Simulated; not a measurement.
# Monolayer T-GeI2, strain +1 %: surface electronic structure, part 2 of 2

How far below the vacuum do the levels of monolayer T-GeI2, strain +1 % lie, and where along the normal do they sit? Spin–orbit coupling is left out of the bands unless a step names it.

DFT, PBEsol, plane-wave PAW, scalar-relativistic; PAW set soft_1.

So far, gap on the k-mesh (eV): step 2 (relaxing the atoms) 2.06.

**3. Bands by layer (continued)**

The DOS has structure finer than the step of the table below, so its rows give means over 1 eV, whole bins alone (the curve runs from -26.0 to 6.97 eV). Peaks (eV: height): total -24.1: 42.7, -11.9: 7.62, -1.6: 7.88, 3.6: 7.68; I 5p -3.1: 3.17, -2.6: 3.55, -1.6: 7.34, -0.4: 2.67; I 5s -11.9: 7.08; Ge 4s -7.6: 2.52, -7.2: 1.41, -6.8: 0.972, -0.4: 0.627; Ge 4p -3.1: 1.37, 2.9: 2.47, 3.3: 2.87, 3.6: 4.61.

Table of DOS by E, zero at the valence-band maximum; means over each step; values in states/eV/cell:

```csv
E (eV),total,I 5p,I 5s,Ge 4s,Ge 4p,Ge 3d
-25,0.00557,0,0,0,0,0.00557
-24,9.99,0.00329,0.00109,3.5e-6,1.4e-4,9.99
-23,0,0,0,0,0,0
-22,0,0,0,0,0,0
-21,0,0,0,0,0,0
-20,0,0,0,0,0,0
-19,0,0,0,0,0,0
-18,0,0,0,0,0,0
-17,0,0,0,0,0,0
-16,0,0,0,0,0,0
-15,0,0,0,0,0,0
-14,0,0,0,0,0,0
-13,0.564,0.0116,0.450,0.0769,0.0259,0
-12,3.44,0.0169,3.11,0.0703,0.238,0.00112
-11,4.1e-4,0,4.0e-4,0,1.6e-5,0
-10,0,0,0,0,0,0
-9,0,0,0,0,0,0
-8,0.727,0.152,0.0251,0.547,6.4e-5,0
-7,1.27,0.261,0.151,0.856,1.4e-4,0
-6,0.00106,2.6e-4,2.0e-4,6.0e-4,0,0
-5,1.2e-4,7.6e-5,0,0,4.5e-5,0
-4,1.35,0.866,0.0248,5.6e-4,0.449,1.3e-4
-3,2.85,2.00,0.0452,0.0177,0.763,3.5e-4
-2,3.36,2.88,0.0193,0.0238,0.410,0.00120
-1,3.10,2.87,0.00333,0.135,0.0580,0.00154
0,1.34,1.06,0.00114,0.254,0.00921,1.1e-4
1,0,0,0,0,0,0
2,0.229,0.0336,0.0166,2.3e-4,0.169,0
3,3.03,0.792,0.0807,0.00210,1.98,0
4,2.74,0.892,0.0605,7.3e-4,1.54,0
5,0.830,0.0104,2.9e-4,7.8e-4,0.00552,0
6,2.55,0.0132,8.8e-4,2.9e-4,0.0193,0
```

Simulated valence spectra by photon energy, shown to 13 eV, since a deeper line would dwarf them at some energies; the 100 % can be that line's tail at the edge; this run's widths, added to any smearing of the DOS itself: Gaussian 0.2 eV, Lorentzian 0.1 eV. Intensity against binding energy, zero at the valence-band maximum; values in % of the maximum within 13 eV:

```csv
binding energy (eV),21.2 eV,150 eV,1486.7 eV,8047.8 eV
-1.0,0.588,0.399,0.541,0.315
-0.5,1.47,0.930,1.38,0.817
0.0,23.6,14.8,22.9,13.9
0.5,32.1,19.9,30.9,18.7
1.0,48.3,21.9,39.4,22.6
1.5,91.6,39.5,72.8,41.3
2.0,36.0,16.8,29.4,16.2
2.5,42.6,20.9,35.3,18.9
3.0,39.8,20.2,33.3,17.7
3.5,18.6,9.61,15.6,8.22
4.0,23.2,12.0,19.4,10.1
4.5,1.81,1.11,1.59,0.851
5.0,0.578,0.516,0.590,0.339
5.5,0.369,0.479,0.472,0.294
6.0,0.315,0.632,0.582,0.397
6.5,0.883,2.98,2.91,2.21
7.0,4.63,18.9,18.6,14.2
7.5,8.16,32.3,31.5,23.1
8.0,0.778,3.02,2.83,2.06
8.5,0.176,0.721,0.572,0.419
9.0,0.107,0.528,0.370,0.279
9.5,0.0794,0.511,0.339,0.270
10.0,0.0635,0.582,0.395,0.336
10.5,0.0530,0.786,0.583,0.529
11.0,-,1.44,1.22,1.17
11.5,-,9.03,8.80,8.79
12.0,-,93.9,94.0,93.7
12.5,-,28.4,28.2,27.5
```

Maxima picked by a test of local sharpness, so broad peaks and shoulders can be missing; peaks within 0.45 eV of a curve's cut are left out. Valence peaks, by row:

```csv
photon energy (eV),binding energy (eV),height (% of the maximum within 13 eV),main shell,its share (%)
21.2,7.551,8.803,I 5p,99.6
21.2,3.851,31.54,I 5p,83.77
21.2,3.101,45.24,I 5p,86.36
21.2,2.651,53.82,I 5p,89
21.2,1.601,100,I 5p,98.01
21.2,0.4007,33.9,I 5p,99.42
21.2,0.05073,25.86,I 5p,99.61
150,24.15,6949,Ge 3d,100
150,11.95,100,I 5s,95.6
150,7.551,34.7,Ge 4s,83.68
150,3.851,16.31,I 5p,65.26
150,3.101,22.96,I 5p,68.56
150,2.651,26.41,I 5p,73.06
150,1.601,43.45,I 5p,90.89
150,0.4007,21.1,I 5p,64.34
150,0.05073,16.26,I 5p,63.81
1487,24.15,755.5,Ge 3d,99.98
1487,11.95,100,I 5s,96.32
1487,7.551,33.81,Ge 4s,73.88
1487,3.851,26.43,I 5p,78.18
1487,3.101,37.83,I 5p,80.79
1487,2.651,44.64,I 5p,83.92
1487,1.601,79.74,I 5p,96.15
1487,0.4007,32.75,I 5p,80.48
1487,0.05073,25.14,I 5p,80.13
8048,24.15,26.92,Ge 3d,99.54
8048,11.95,100,I 5s,98.64
8048,7.551,24.75,Ge 4s,76.12
8048,3.851,13.73,I 5p,86.01
8048,3.101,20.02,I 5p,87.25
8048,2.651,24.09,I 5p,88.9
8048,1.601,45.12,I 5p,97.11
8048,0.4007,19.79,I 5p,76.11
8048,0.05073,15.23,I 5p,75.59
```

From the valence-band maximum. The planar mean, electrostatic potential by z:

```csv
z (Å),"planar mean, electrostatic potential (eV)"
0.0,5.70
0.5,5.70
1.0,5.70
1.5,5.70
2.0,5.70
2.5,5.70
3.0,5.70
3.5,5.70
4.0,5.70
4.5,5.70
5.0,5.67
5.5,5.55
6.0,5.02
6.5,2.53
7.0,-3.37
7.5,-4.39
8.0,-4.17
8.5,-1.43
9.0,-2.20
9.5,-2.07
10.0,-1.51
10.5,-4.52
11.0,-4.30
11.5,-2.61
12.0,3.42
12.5,5.21
13.0,5.59
13.5,5.68
14.0,5.70
14.5,5.70
15.0,5.70
15.5,5.70
16.0,5.70
16.5,5.70
17.0,5.70
17.5,5.70
18.0,5.70
```

Shapes are the site's partial DOS without matrix elements, which overweights lines from ligand s bands. The intensity by emission energy less the core level's binding energy, zero at the valence-band maximum; read off at these points; values in % of the unpolarised maximum:

```csv
emission energy less the core level's binding energy (eV),Ge K-beta valence,"Ge K-beta valence, E along x","Ge K-beta valence, E along y","Ge K-beta valence, E along z",Ge L3-N1
-26.0,0.376,0.377,0.377,0.375,0.107
-25.0,0.423,0.424,0.424,0.419,0.120
-24.0,0.477,0.479,0.479,0.471,0.135
-23.0,0.533,0.534,0.534,0.530,0.154
-22.0,0.605,0.607,0.607,0.603,0.177
-21.0,0.700,0.702,0.702,0.698,0.206
-20.0,0.825,0.827,0.827,0.821,0.243
-19.0,0.993,0.996,0.996,0.986,0.293
-18.0,1.23,1.24,1.24,1.22,0.363
-17.0,1.60,1.61,1.61,1.57,0.468
-16.0,2.22,2.25,2.25,2.15,0.642
-15.0,3.43,3.51,3.51,3.27,1.00
-14.0,6.42,6.68,6.68,5.91,2.28
-13.0,14.4,14.9,14.9,13.3,8.94
-12.1,21.3,20.9,20.9,22.2,9.66
-12.0,21.2,20.7,20.7,22.4,8.95
-11.0,12.8,12.2,12.2,14.1,3.82
-10.0,7.13,6.90,6.90,7.59,4.67
-9.0,5.97,5.86,5.86,6.20,12.0
-8.0,6.81,6.72,6.72,7.00,62.2
-7.0,9.59,9.45,9.45,9.86,86.0
-6.0,16.4,16.1,16.1,17.0,20.6
-5.0,35.1,34.1,34.1,36.9,6.06
-4.0,74.9,74.0,74.0,76.6,3.71
-3.0,99.9,101,101,97.9,4.49
-2.0,78.5,78.7,78.7,78.3,6.87
-1.0,41.5,42.5,42.5,39.5,19.4
0.0,19.7,20.6,20.6,17.8,24.2
1.0,10.4,10.7,10.7,9.61,5.53
```

Shapes are the site's partial DOS without matrix elements, which overweights lines from ligand s bands. Emission peaks, by row:

```csv
line,energy (eV),height (%)
Ge K-beta valence,-12.1,21.36
Ge K-beta valence,-2.951,100
"Ge K-beta valence, E along x",-12.15,20.95
"Ge K-beta valence, E along x",-2.951,101
"Ge K-beta valence, E along y",-12.15,20.95
"Ge K-beta valence, E along y",-2.951,101
"Ge K-beta valence, E along z",-12,22.39
"Ge K-beta valence, E along z",-2.951,97.96
Ge L3-N1,-12.5,11.33
Ge L3-N1,-7.351,100
Ge L3-N1,-0.3507,28.29
```

Broadened DOS, unweighted empty DOS against E, zero at the valence-band maximum; read off at these points:

E (eV), broadened DOS, unweighted empty DOS (states/eV/cell) and a bar:
```
    -0.93       0.00 
    -0.63       0.00 
    -0.43       0.00 
    -0.13       0.00 
    -0.03       0.00 
     0.07       0.00 
     0.37       0.00 
     0.57       0.00 
     0.87       0.00 
     1.07       0.00 
     1.37       0.00 
     1.57       0.01 
     1.87       0.08 
     2.07       0.21 #
     2.37       0.74 ####
     2.57       1.38 ########
     2.87       2.65 ###############
     3.07       3.39 ###################
     3.37       4.70 ##########################
     3.57       5.35 ##############################
     3.87       3.58 ####################
     4.07       1.62 #########
     4.37       0.26 #
     4.57       0.17 #
     4.87       0.52 ###
     5.07       0.94 #####
     5.37       2.20 ############
     5.57       3.00 #################
     5.87       2.07 ############
     6.07       1.73 ##########
     6.37       2.73 ###############
```

Recipe: projected DOS times atomic cross section and asymmetry factor (unpolarised light, 90° from the beam), occupied states only, Fermi edge at 77 K, a Lorentzian width of 0.1 eV growing by 0 eV per eV of binding energy, and a resolution of 0.2 eV. Each atom is damped by exp[−depth/(λ cos θ)], θ = 0° from the normal, λ from the universal curve. Curves are cut 10 eV under the photon energy, above any shell that the free atom's threshold puts out of reach, or at the lower edge of the window: 10.9 eV at 21.2 eV, 26.1 eV at 150 eV, 26.1 eV at 1486.7 eV and 26.1 eV at 8047.8 eV. Matrix elements of the solid and inelastic losses aren't modelled, nor non-dipole terms, which matter above 3 keV.

How the area divides among the shells (%):

```csv
shell,21.2 eV,150 eV,1486.7 eV,8047.8 eV
I 5s,0.0,2.3,12.5,38.5
I 5p,94.0,2.4,24.9,42.7
Ge 4s,0.0,1.1,5.0,11.4
Ge 4p,6.0,0.4,2.2,1.5
Ge 3d,0.0,93.9,55.3,5.9
```

Regions along c: top from 10.5 to 14.9 Å, middle from 8.6 to 9.8 Å.

States with weight above 0.08 nearest the zero at K of the zone, within the window kept, -6.9 to 4.1 eV (levels that the program groups as degenerate share a row):

```csv
E (eV),"weight, total","weight, top","weight, middle"
-3.60,2.00,0.49,0.49
-3.33,1.00,0.31,0.06
-1.58,2.00,0.66,0.20
-0.35,1.00,0.36,0.15
3.58,2.00,0.40,0.81
4.12,1.00,0.23,0.14
```

States with weight above 0.08 nearest the zero at Γ of the zone, within the window kept, -6.9 to 4.1 eV (levels that the program groups as degenerate share a row):

```csv
E (eV),"weight, total","weight, top","weight, middle"
-6.72,1.00,0.18,0.44
-1.77,1.00,0.29,0.10
-1.16,2.00,0.59,0.29
-0.91,2.00,0.69,0.13
-0.55,1.00,0.21,0.23
2.06,1.00,0.17,0.18
2.71,2.00,0.29,0.93
```

States with weight above 0.08 nearest the zero at M of the zone, within the window kept, -6.9 to 4.1 eV (levels that the program groups as degenerate share a row):

```csv
E (eV),"weight, total","weight, top","weight, middle"
-4.16,1.00,0.27,0.18
-2.68,1.00,0.27,0.20
-2.47,1.00,0.25,0.21
-1.56,1.00,0.34,0.10
-1.15,1.00,0.38,0.03
-1.04,1.00,0.28,0.20
2.85,1.00,0.22,0.16
3.60,1.00,0.20,0.46
3.76,1.00,0.24,0.30
```

The largest force component on a free atom is 0.044 eV/Å, a little over the usual target of 0.03 eV/Å.

**4. Results**

```yaml
ionisation_potential: 5.70 eV
electron_affinity_kohn_sham: 3.68 eV
```

The valence top of monolayer T-GeI2, strain +1 % lies 5.70 eV below the vacuum and the lowest empty level 3.68 eV. The gap on the path is indirect, from a point between K and Γ to Γ. At 21.2 eV the valence spectrum has its highest listed peaks within 10.5 eV at 0.4 eV (I 5p), 1.6 eV (I 5p), 2.7 eV (I 5p), 3.1 eV (I 5p) and 3.9 eV (I 5p). At 1486.7 eV the valence spectrum has its highest listed peaks within 13 eV at 1.6 eV (I 5p), 2.7 eV (I 5p), 3.1 eV (I 5p), 7.6 eV (Ge 4s) and 12.0 eV (I 5s), and the deeper Ge 3d line at 24.2 eV is higher still (without the spin–orbit splitting that a measurement shows). The shell named is the one with most of the intensity, cross sections included, not always the one with most states there. In the main run, from 1486.7 eV towards hard X-rays the I 5s share grows by 26 points, as its cross section falls more slowly with photon energy than those of the shells it gains on. The strain counts from the parent's lattice, not from this functional's own. Where the k-mesh misses a band edge that the path finds, ionisation potential and affinity are moved to the path's edges (step: bands). Semilocal functionals put filled localised shells such as Ge 3d too near the top of the filled states. Spin–orbit coupling is left out, which matters for the heavy atoms here. The affinity uses the Kohn–Sham gap, which is too small, so the true affinity is lower and the true ionisation potential usually higher.

Run times and hardware (GeI2, 3 atoms, k-mesh 6×6×1, cutoff 420 eV), all on 4 threads of Arm Neoverse V1, shared host:

| run | level | wall time |
| --- | --- | --- |
| relaxation of atoms | PBEsol+D3(BJ) | 3.1 s |
| SCF, states at listed k-points and DOS | PBEsol | 6.2 s |

[Logs are printed without paths, hosts, clocks, repeated set-up lines and the standing remarks that a program may print on its own settings, such as how far it seeks lower states.]

[Hosts, paths, dates, database ids (printed as entryN), source tags and the programs' standing remarks are cut or masked in the printed files.]

[Maps of the electrostatic potential energy from the program leave out the sawtooth potential of an applied field or a dipole correction, so their vacuum need not be flat; work functions include it.]
